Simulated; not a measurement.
**SiC (P6_3mc): Fe_Si, q = 0**

Wanted: the geometry of Fe_Si at charge 0 in SiC (P6_3mc), and the states that it brings. We take a cell of 108 host atoms with 1 Si taken out and 1 Fe put in.

Calculated with an electronic-structure code; plane-wave PAW DFT, r2SCAN; relaxation and single points of a defect supercell.

**1. Starting point**

The cell holds 108 atoms: 53 Si, 54 C and 1 Fe. Its edges and angles: a = 9.236 Å, b = 9.236 Å, c = 15.108 Å, α = 90.0°, β = 90.0°, γ = 120.0°. It derives from SiC (space group P6_3mc). Nearest the centre at fractional (0.667, 0.667, 0.500): Fe101 at 0.00 Å, C71 at 1.89 Å, C107 at 1.89 Å, C59 at 1.89 Å, C104 at 1.89 Å, Si77 at 3.08 Å, Si53 at 3.08 Å, Si5 at 3.08 Å.

Known beforehand: the electronic dielectric constant, (7.09, 7.09, 7.35), and the static one, (10.43, 10.43, 10.95), computed on the host (DFPT, PBEsol, on the r2SCAN cell), and a cell off the functional's own equilibrium shifts the ionic part.

The cell's shortest repeat is 9.2 Å.

**2. Geometry, r2SCAN**

Each atom starts 0.05 Å or so off its site in a random direction: a symmetric start keeps its symmetry, and would miss off-centre moves and Jahn–Teller distortions. Forces are taken at one point at (¼, ¼, ¼).

Contents of q0.relax/input.yaml:

```yaml
crystal:
  lattice:
    - [3.07866498, 0.0, 0.0]
    - [-1.53933249, 2.66620208, 0.0]
    - [0.0, 0.0, 15.1078644]
  atoms:
    - { symbol: Si, position: [0.33333333, 0.66666667, 0.8329854] }
    - { symbol: Si, position: [0.66666667, 0.33333333, 0.3329854] }
    - { symbol: Si, position: [0.66666667, 0.33333333, 0.66650102] }
    - { symbol: Si, position: [0.33333333, 0.66666667, 0.16650102] }
    - { symbol: Si, position: [0.0, 0.0, 0.49972248] }
    - { symbol: Si, position: [0.0, 0.0, 0.99972248] }
    - { symbol: C, position: [0.0, 0.0, 0.87436694] }
    - { symbol: C, position: [0.0, 0.0, 0.37436694] }
    - { symbol: C, position: [0.33333333, 0.66666667, 0.70799668] }
    - { symbol: C, position: [0.66666667, 0.33333333, 0.20799668] }
    - { symbol: C, position: [0.66666667, 0.33333333, 0.54152848] }
    - { symbol: C, position: [0.33333333, 0.66666667, 0.04152848] }
  supercell: [3, 3, 1]
  defects: [{ substitution: { at: 100, symbol: Fe } }]
basis:
  ecutwfc: 500
  xc_grid: 2
hamiltonian:
  xc: r2scan
  pseudopotentials: { kind: paw, paw: { folder: soft_1 } }
kpoints:
  mp_grid: { grid: [1, 1, 1], shift: [0.25, 0.25, 0.25] }
scf:
  occupations: { method: fixed }
  max_iter: 80
output:
  forces: true
  charged_corrections:
    epsilon: [7.09, 7.09, 7.35]
    static_epsilon: [10.43, 10.43, 10.95]
relax:
  f_tol: 0.02
  max_steps: 80
  random_displacement: { amplitude: 0.05, seed: 9433 }
checkpoint:
  write: "../q0.relax.run"
  compress: false
  write_wavefunctions: true
  write_every: 100000
```

On the command line:

```
$ dft run input.yaml --threads 4 --pin off --max-ram 15073MiB --backend cpu --events-out ev --progress --plain --runs-dir out
```

Numbers of over 12 decimals in the logs are rounded to 6 here.

Output:

```text
[... repeated set-up lines and file paths are left out, and long positions are rounded to six places ...]
Engine: dft, aarch64-unknown-linux-gnu
Pseudopotentials: kind: paw
Pseudopotential: Si, paw, valence charge 4, recommended cutoff 500 eV (meta_gga), soft_1/Si.paw
Pseudopotential: C, paw, valence charge 4, recommended cutoff 500 eV (meta_gga), soft_1/C.paw
Pseudopotential: Fe, paw, valence charge 16, recommended cutoff 500 eV (meta_gga), soft_1/Fe.paw
Functional definition: r2SCAN
  parameter k0 = 0.174
  parameter k1 = 0.065
  parameter a1 = 4.9479
  exchange = r2scan_x(k0 = k0, k1 = k1, a1 = a1)
  correlation = r2scan_c
Crystal: 108 atoms, lattice volume = 1116.095 Å³
Basis set: ecut = 500 eV, 28399 PW (Γ), exchange–correlation on 144×144×240 points (8 copies of the dense FFT grid, shifted against one another)
Bands: 330, of which v1, the nominal top of the filled ones, is band 222 counted from 1 (221 counted from 0)
Symmetry: 1 space group operations
k-points: 1
Non-local potential: Si, projectors of the file, l = 0: 2, l = 1: 2, l = 2: 1
Non-local potential: C, projectors of the file, l = 0: 2, l = 1: 2, l = 2: 1
Non-local potential: Fe, projectors of the file, l = 0: 3, l = 1: 2, l = 2: 3, l = 3: 1
PAW form: soft (Blöchl's): semilocal exchange-correlation on the pseudo side does not see the compensation charge
PAW frozen core: Si, regenerated for the run's functional (the file was generated under x = pbe(κ = 0.804, μ = 0.219515), c = pbe(β = 0.066725))
PAW frozen core: C, regenerated for the run's functional (the file was generated under x = pbe(κ = 0.804, μ = 0.219515), c = pbe(β = 0.066725))
PAW frozen core: Fe, regenerated for the run's functional (the file was generated under x = pbe(κ = 0.804, μ = 0.219515), c = pbe(β = 0.066725))
PAW one-centre angular grid: Si, 302 points (default); XC on 160 Gauss nodes
PAW one-centre angular grid: C, 302 points (default); XC on 219 of its mesh's 2255 points in the sphere
PAW one-centre angular grid: Fe, 590 points (default); XC on 160 Gauss nodes
Initial density: superposition of atomic densities (chi_scale 0.1, normalization cell, long waves kept (reshape's long-wave potential 0.21 eV rms))
Initial wavefunctions: pseudopotential atomic-orbital guess
Functional: x = r2scan, c = r2scan; τ floored in thin density (d = 2e-4 eV/Å³)
SCF iter   1: F=—  HF=-52034.314584 eV  |F-HF|=—  |Δ(HF+E_count)|=         —  Δρ=1.36e-1  dr2=2.57e2  dr2_τ=2.69e1  ethr=3.10e-3  ⟨swp⟩=4.0  Hψ=1117  notcnv=0  defer=105
preconditioner: auto → Resta (q_TF=auto, 2.340 Å⁻¹)  ε∞=4.0  [insulator: Δε(μ)=0.889 eV  Ē_g=13.459 eV  n_scr=244 (ndim 8)  ℏωp=23.2 eV  f_vac=0.000  ε∞_Penn≈4.0]
SCF iter   2: F=—  HF=-51983.629696 eV  |F-HF|=—  |Δ(HF+E_count)|=    5.07e1  Δρ=1.36e-1  dr2=2.63e2  dr2_τ=5.28e0  ethr=3.10e-3  ⟨swp⟩=4.0  Hψ=705  notcnv=0  defer=104
SCF iter   3: F=—  HF=-52035.810802 eV  |F-HF|=—  |Δ(HF+E_count)|=    5.22e1  Δρ=1.61e-1  dr2=4.49e2  dr2_τ=3.61e0  ethr=3.10e-3  ⟨swp⟩=5.0  Hψ=1160  notcnv=0  defer=105
SCF iter   4: F=—  HF=-51981.722885 eV  |F-HF|=—  |Δ(HF+E_count)|=    5.41e1  Δρ=7.87e-2  dr2=8.18e1  dr2_τ=1.78e0  ethr=3.10e-3  ⟨swp⟩=5.0  Hψ=699  notcnv=0  defer=105
SCF iter   5: F=—  HF=-51975.516652 eV  |F-HF|=—  |Δ(HF+E_count)|=    6.21e0  Δρ=2.91e-2  dr2=1.03e1  dr2_τ=1.85e-1  ethr=3.10e-3  ⟨swp⟩=4.0  Hψ=572  notcnv=0  defer=103
SCF iter   6: F=—  HF=-51975.468267 eV  |F-HF|=—  |Δ(HF+E_count)|=   4.84e-2  Δρ=6.12e-3  dr2=5.83e-1  dr2_τ=8.67e-2  ethr=2.32e-3  ⟨swp⟩=4.0  Hψ=471  notcnv=0  defer=103
SCF iter   7: F=—  HF=-51975.910015 eV  |F-HF|=—  |Δ(HF+E_count)|=   4.42e-1  Δρ=2.02e-2  dr2=6.05e0  dr2_τ=8.59e-2  ethr=1.31e-4  ⟨swp⟩=4.0  Hψ=576  notcnv=0  defer=106
SCF iter   8: F=—  HF=-51975.456135 eV  |F-HF|=—  |Δ(HF+E_count)|=   4.54e-1  Δρ=6.99e-3  dr2=7.55e-1  dr2_τ=8.85e-3  ethr=1.31e-4  ⟨swp⟩=3.0  Hψ=408  notcnv=0  defer=106
SCF iter   9: F=—  HF=-51975.404276 eV  |F-HF|=—  |Δ(HF+E_count)|=   5.19e-2  Δρ=2.64e-3  dr2=1.20e-1  dr2_τ=1.53e-3  ethr=1.31e-4  ⟨swp⟩=4.0  Hψ=238  notcnv=0  defer=106
SCF iter  10: F=—  HF=-51975.396717 eV  |F-HF|=—  |Δ(HF+E_count)|=   7.56e-3  Δρ=8.69e-4  dr2=9.04e-3  dr2_τ=2.44e-4  ethr=2.70e-5  ⟨swp⟩=3.0  Hψ=344  notcnv=0  defer=106
SCF iter  11: F=—  HF=-51975.395288 eV  |F-HF|=—  |Δ(HF+E_count)|=   1.43e-3  Δρ=1.35e-4  dr2=3.55e-4  dr2_τ=1.41e-5  ethr=2.04e-6  ⟨swp⟩=3.0  Hψ=360  notcnv=0  defer=106
SCF iter  12: F=—  HF=-51975.395248 eV  |F-HF|=—  |Δ(HF+E_count)|=   4.09e-5  Δρ=5.52e-5  dr2=3.64e-5  dr2_τ=2.59e-6  ethr=8.00e-8  ⟨swp⟩=3.0  Hψ=453  notcnv=0  defer=106
SCF iter  13: F=-51975.395241 eV  HF=-51975.395242 eV  |F-HF|=1.14e-6  |Δ(HF+E_count)|=   5.24e-6  Δρ=1.18e-5  dr2=2.18e-6  dr2_τ=1.98e-7  ethr=2.25e-9  ⟨swp⟩=6.0  Hψ=1103  notcnv=0
SCF 1 converged in 13 iterations: F = -51975.395241 eV  dr2 = 2.18e-6
  greatest PAW one-centre occupation: 1.001 electrons in one spin orbital (limit 2), on the Fe atom at site 100 (counted from 0), in its partial waves of l = 0
relax step   1: F+E_penalty+E_count = -51975.39524113 eV  Δ(F+E_penalty+E_count) = +0.000e0 eV  max|allowed force component| = 2.027e0 eV/Å  Δτ_max = 0.0000 Å  (13 SCF iters, dr2 threshold 1.00e-5 eV, accepted)
[... the SCF cycles and remarks between the steps are left out from here to the last step ...]
relax step   2: F+E_penalty+E_count = -51977.97828466 eV  Δ(F+E_penalty+E_count) = -2.583e0 eV  max|allowed force component| = 1.116e0 eV/Å  Δτ_max = 0.0786 Å  (7 SCF iters, dr2 threshold 1.00e-4 eV, accepted)
relax step   3: F+E_penalty+E_count = -51978.90364170 eV  Δ(F+E_penalty+E_count) = -9.254e-1 eV  max|allowed force component| = 7.381e-2 eV/Å  Δτ_max = 0.0451 Å  (7 SCF iters, dr2 threshold 7.78e-5 eV, accepted)
relax step   4: F+E_penalty+E_count = -51978.90240618 eV  Δ(F+E_penalty+E_count) = +1.236e-3 eV  max|allowed force component| = 2.338e-1 eV/Å  Δτ_max = 0.0218 Å  (8 SCF iters, rejected (line search))
SCF iter   1: F=—  HF=-51978.890047 eV  |F-HF|=—  |Δ(HF+E_count)|=         —  Δρ=1.39e-3  dr2=5.74e-3  dr2_τ=2.62e-2  ethr=1.29e-5  ⟨swp⟩=6.0  Hψ=634  notcnv=0  defer=106
SCF iter   2: F=—  HF=-51978.905507 eV  |F-HF|=—  |Δ(HF+E_count)|=   1.55e-2  Δρ=7.51e-4  dr2=1.44e-3  dr2_τ=2.65e-4  ethr=1.29e-6  ⟨swp⟩=2.0  Hψ=562  notcnv=0  defer=106
SCF iter   3: F=—  HF=-51978.907415 eV  |F-HF|=—  |Δ(HF+E_count)|=   1.91e-3  Δρ=6.85e-4  dr2=5.43e-3  dr2_τ=8.87e-5  ethr=3.25e-7  ⟨swp⟩=3.0  Hψ=456  notcnv=0  defer=106  recentre
SCF iter   4: F=—  HF=-51978.906961 eV  |F-HF|=—  |Δ(HF+E_count)|=   4.54e-4  Δρ=2.35e-4  dr2=5.51e-4  dr2_τ=1.55e-5  ethr=3.25e-7  ⟨swp⟩=3.0  Hψ=456  notcnv=0  defer=106
SCF iter   5: F=—  HF=-51978.906949 eV  |F-HF|=—  |Δ(HF+E_count)|=   1.25e-5  Δρ=5.14e-5  dr2=9.07e-6  dr2_τ=9.24e-7  ethr=1.24e-7  ⟨swp⟩=2.0  Hψ=454  notcnv=0  defer=101
SCF iter   6: F=—  HF=-51978.906517 eV  |F-HF|=—  |Δ(HF+E_count)|=   4.32e-4  Δρ=1.03e-5  dr2=4.64e-7  dr2_τ=6.12e-8  ethr=2.04e-9  ⟨swp⟩=3.0  Hψ=454  notcnv=0  defer=100
SCF iter   7: F=-51978.906518 eV  HF=-51978.906518 eV  |F-HF|=5.44e-8  |Δ(HF+E_count)|=   3.70e-7  Δρ=2.68e-6  dr2=8.04e-8  dr2_τ=7.70e-9  ethr=2.25e-11  ⟨swp⟩=5.0  Hψ=1035  notcnv=0
SCF 5 converged in 7 iterations: F = -51978.906518 eV  dr2 = 8.04e-8
relax step   5: F+E_penalty+E_count = -51978.90651759 eV  Δ(F+E_penalty+E_count) = -2.876e-3 eV  max|allowed force component| = 8.279e-3 eV/Å  Δτ_max = 0.0059 Å  (7 SCF iters, accepted)
NSCF: frozen V_eff on 1 k-points
the band table was solved once a step of the walk had ended and its energy, with any forces and stress, was formed, with the checks that follow a solve (1727 applications of the Hamiltonian). They found nothing against the state; [...]
iter 1 solved again at ethr=1.80e-11 eV; its pass at ethr=3.10e-3 eV (dr2=8.00e-8 eV) is discarded
SCF iter   1: F=—  HF=-51978.906518 eV  |F-HF|=—  |Δ(HF+E_count)|=         —  Δρ=2.68e-6  dr2=8.05e-8  dr2_τ=7.70e-9  ethr=1.80e-11  ⟨swp⟩=1.0  Hψ=917  notcnv=0
SCF iter   2: F=—  HF=-51978.906518 eV  |F-HF|=—  |Δ(HF+E_count)|=   1.37e-8  Δρ=4.18e-6  dr2=2.07e-7  dr2_τ=3.78e-9  ethr=1.80e-11  ⟨swp⟩=5.0  Hψ=907  notcnv=0  recentre
SCF iter   3: F=-51978.906518 eV  HF=-51978.906518 eV  |F-HF|=1.61e-8  |Δ(HF+E_count)|=   1.54e-8  Δρ=1.53e-6  dr2=2.30e-8  dr2_τ=6.95e-10  ethr=1.80e-11  ⟨swp⟩=3.0  Hψ=915  notcnv=0
SCF 6 converged in 3 iterations: F = -51978.906518 eV  dr2 = 2.30e-8
NSCF: frozen V_eff on 1 k-points
the band table was solved once a step of the walk had ended and its energy, with any forces and stress, was formed, with the checks that follow a solve (1059 applications of the Hamiltonian). They found nothing against the state; [...]
SCF converged after 3 iterations
Free energy (F): -51978.906518 eV
Harris-Foulkes:  -51978.906518 eV  (|F-HF|=1.61e-8)
Internal energy: -51978.906518 eV  (E = F + TS)
E sigma→0 (E₀):  -51978.906518 eV
Fermi energy:    9.932429 eV
--- Per-component energies (eV) ---
  E_band       = 1009.694591
  E_kinetic    = 7495.042277
  E_local      = -9373.045956  (includes V_loc(G=0)·N_el)
  E_nonlocal   = 2650.695829
  E_hartree    = 3623.250874
  E_xc         = -5528.691448
  E_vxc        = -6464.828104  (∫ρ·V_xc dr)
  E_paw        = -34349.345283  (= ΣΔE_a)
  E_vpaw       = -849.646103  (= ΣTr[D̂ρ^β])
  E_aug_tail   = -0.000387  (compensation charges beyond the density's cutoff)
  E_vtau       = 304.986020  (kinetic-family band-sum trace: ∫τ·v_τ [+ j·A + Jᵃ·Aᵃ] dr)
  E_ewald      = -16491.134206
  E_core_change = -5.678218  (= ΣΔE_core)
  E_smearing   = -0.000000  (= −TS)
  E_closure    = 0.000000  (closes the sum)
  Σ components = -51978.906518   (vs F -51978.906518, Δ=0.00e0)
--- Forces (eV/Å), atoms counted from 1 ---
  atom   1  Si    -0.00219812     0.00006157     0.00243909
  atom   2  Si    -0.00032711     0.00279059     0.00025717
  [... 2 atoms left out ...]
  atom   5  Si     0.00272228    -0.00447678     0.00485857
  [... 47 atoms left out ...]
  atom  53  Si    -0.00442228    -0.00827524     0.00402863
  [... 5 atoms left out ...]
  atom  59  C      0.00202961     0.00422099    -0.00006588
  [... 5 atoms left out ...]
  atom  65  Si    -0.00181957    -0.00131821    -0.00295077
  [... 5 atoms left out ...]
  atom  71  C      0.00584840     0.00043845    -0.00363846
  [... 5 atoms left out ...]
  atom  77  Si    -0.00175815     0.00313591     0.00256239
  [... 11 atoms left out ...]
  atom  89  Si     0.00420434    -0.00813171     0.00260394
  [... 11 atoms left out ...]
  atom 101  Fe    -0.00053648    -0.00193237     0.00245064
  [... 2 atoms left out ...]
  atom 104  C     -0.00039485     0.00815598    -0.00776252
  [... 2 atoms left out ...]
  atom 107  C     -0.00445226     0.00506221    -0.00413192
  [... 1 atom left out ...]
  max |Σ_I F_I| component: 9.12e-2 eV/Å
--- Band table (eV) ---
  k-point 0: bands = ["-79.7660", "-44.5538", "-44.5423", "-44.5107", [... 322 left out ...] "18.1235", "18.1378", "18.1839", "18.2177"]
--- Relaxed structure (5 steps of the walk, 4 accepted, 0 SCFs on fresh bases) ---
  F+E_penalty+E_count = -51978.90651759 eV   max|allowed force component| = 8.279e-3 eV/Å
  atoms:
    - { symbol: Si, position: [0.111912, 0.222114, 0.832865] }
    - { symbol: Si, position: [0.222190, 0.111797, 0.332823] }
    [... 2 atoms left out ...]
    - { symbol: Si, position: [1.0448756012539984e-5, 0.000581, 0.499500] }
    [... 47 atoms left out ...]
    - { symbol: Si, position: [0.333505, 0.334093, 0.499501] }
    [... 5 atoms left out ...]
    - { symbol: C, position: [0.555691, 0.444479, 0.541762] }
    [... 5 atoms left out ...]
    - { symbol: Si, position: [0.332452, 0.666079, 0.498961] }
    [... 5 atoms left out ...]
    - { symbol: C, position: [0.555015, 0.779022, 0.541752] }
    [... 5 atoms left out ...]
    - { symbol: Si, position: [0.667992, 0.001560, 0.498949] }
    [... 11 atoms left out ...]
    - { symbol: Si, position: [0.668108, 0.335390, 0.499171] }
    [... 11 atoms left out ...]
    - { symbol: Fe, position: [0.665804, 0.668130, 0.499947] }
    [... 2 atoms left out ...]
    - { symbol: C, position: [0.666199, 0.667775, 0.373769] }
    [... 2 atoms left out ...]
    - { symbol: C, position: [0.889591, 0.778381, 0.541770] }
    [... 1 atom left out ...]
```

It took 3.4 min on 4 threads of Arm Neoverse V2, shared host; peak memory 3.1 GiB.

Step by step:

| step | energy less that of the first step (eV) | largest force component (eV/Å) |
| --- | --- | --- |
| 1 | 0.0000 | 2.0269 |
| 2 | -2.5830 | 1.1158 |
| 3 | -3.5084 | 0.0738 |
| 4 | -3.5072 | 0.2338 |
| 5 | -3.5113 | 0.0083 |

Relaxation step 4 was tried and not accepted.

The atoms that moved most (Å, from the sites as typed, ahead of the random displacement, the mean shift of all atoms taken out):

| atom | dx | dy | dz | length |
| --- | --- | --- | --- | --- |
| Fe101 | -0.017 | 0.009 | 0.004 | 0.019 |
| Si89 | 0.002 | 0.014 | -0.008 | 0.016 |
| Si29 | -0.011 | -0.008 | -0.008 | 0.016 |
| C104 | -0.011 | 0.006 | -0.009 | 0.016 |
| Si77 | 0.003 | 0.010 | -0.011 | 0.015 |
| Si65 | -0.007 | -0.007 | -0.011 | 0.015 |
| C71 | -0.013 | 0.007 | 0.004 | 0.015 |
| C80 | -0.010 | 0.010 | -0.003 | 0.014 |

The largest force component ends at 0.0083 eV/Å, within the tolerance of 0.02 eV/Å. The energy fell by 3.51 eV, counted from the randomly displaced start.

Neighbours of Fe101 at the end:

| atom | distance (Å) |
| --- | --- |
| C71 | 1.882 |
| C59 | 1.897 |
| C107 | 1.898 |
| C104 | 1.906 |
| Si65 | 3.069 |
| Si77 | 3.070 |
| Si63 | 3.071 |
| Si62 | 3.077 |
| Si53 | 3.077 |
| Si5 | 3.079 |
| Si51 | 3.082 |
| Si99 | 3.082 |
| Si89 | 3.084 |
| Si98 | 3.084 |
| Si50 | 3.084 |
| Si29 | 3.084 |

(Part 1 of 2 ends here.)

[Logs are printed without paths, hosts, clocks, repeated set-up lines and the standing remarks that a program may print on its own settings, such as how far it seeks lower states.]

[Hosts, paths, dates, database ids (printed as entryN), source tags and the programs' standing remarks are cut or masked in the printed files.]

[A defect's name tells the site on which it was built; relaxed atoms can leave that site.]

[For some hosts the program warned that the k-mesh of the response run may be too coarse for force constants and the static dielectric constant; such warnings are not shown here.]
